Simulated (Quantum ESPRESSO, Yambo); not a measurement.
Two runs on CdSe (F-43m).

Symmetry: F-43m, No. 216, cubic system. The conventional cell has a = 6.141 Å, b = 6.141 Å, c = 6.141 Å, α = 90.00°, β = 90.00°, γ = 90.00°. Cd has 4 Se at 2.66 Å nearest. Se has 4 Cd at 2.66 Å nearest. Farther neighbours and most contacts between anions are not listed.

```
Cd Se
1.0
     0.00000    3.07027    3.07027
     3.07027    0.00000    3.07027
     3.07027    3.07027    0.00000
Cd Se
1 1
Direct
  0.00000 0.00000 0.00000
  0.75000 0.75000 0.75000
```

The cell and positions are those that the Materials Project relaxed with its own functionals (PBE, PBE+U or r2SCAN), kept fixed.

The first (Yambo, G0W0 on PBE, norm-conserving files, 4×4×4 mesh, 107 bands, screening to 149.7 eV, Godby-Needs plasmon pole) moved the gap on the mesh from 0.55 eV to 1.14 eV.

Question: What gap does the second give (Yambo, evGW0 on PBE, norm-conserving files, 4×4×4 mesh, 107 bands, screening to 149.7 eV, Godby-Needs plasmon pole, carried to self-consistency)?

1.22 eV, that is +0.09 eV from the first. Updating the levels in G widens the gap a little.

The 4×4×4 mesh is coarse for this cell, which bears on the long-range parts of exchange and screening.

The many-body steps are scalar-relativistic: spin-orbit coupling is not in them.

Wall times in the study that this comes from, which may hold more runs than are used here (PBE, CdSe, 2 atoms, cutoff 104 Ry), all on 4 MPI ranks of Arm Neoverse V1, shared host:

| program | run | k-mesh | bands | wall time |
| --- | --- | --- | --- | --- |
| Quantum ESPRESSO's pw.x | SCF | 6×6×6 | – | 19 s |
| Quantum ESPRESSO's pw.x | states at fixed density | 4×4×4 | 107 | 17 s |

Each time is that of one step. Some steps read the files of earlier runs, which need not all be listed here.

[Paths, hosts, dates, memory and timing lines, banners, echoed tables and standing remarks are left out of the program output.]

[Logs are printed without paths, hosts, clocks, repeated set-up lines and the standing remarks that a program may print on its own settings, such as how far it seeks lower states.]

[Runs of the session that timed out or met a known fault of the program may be left out.]

[Hosts, paths, dates, database ids (printed as entryN), source tags and the programs' standing remarks are cut or masked in the printed files.]

[This study's Quantum ESPRESSO runs used version 7.5.]
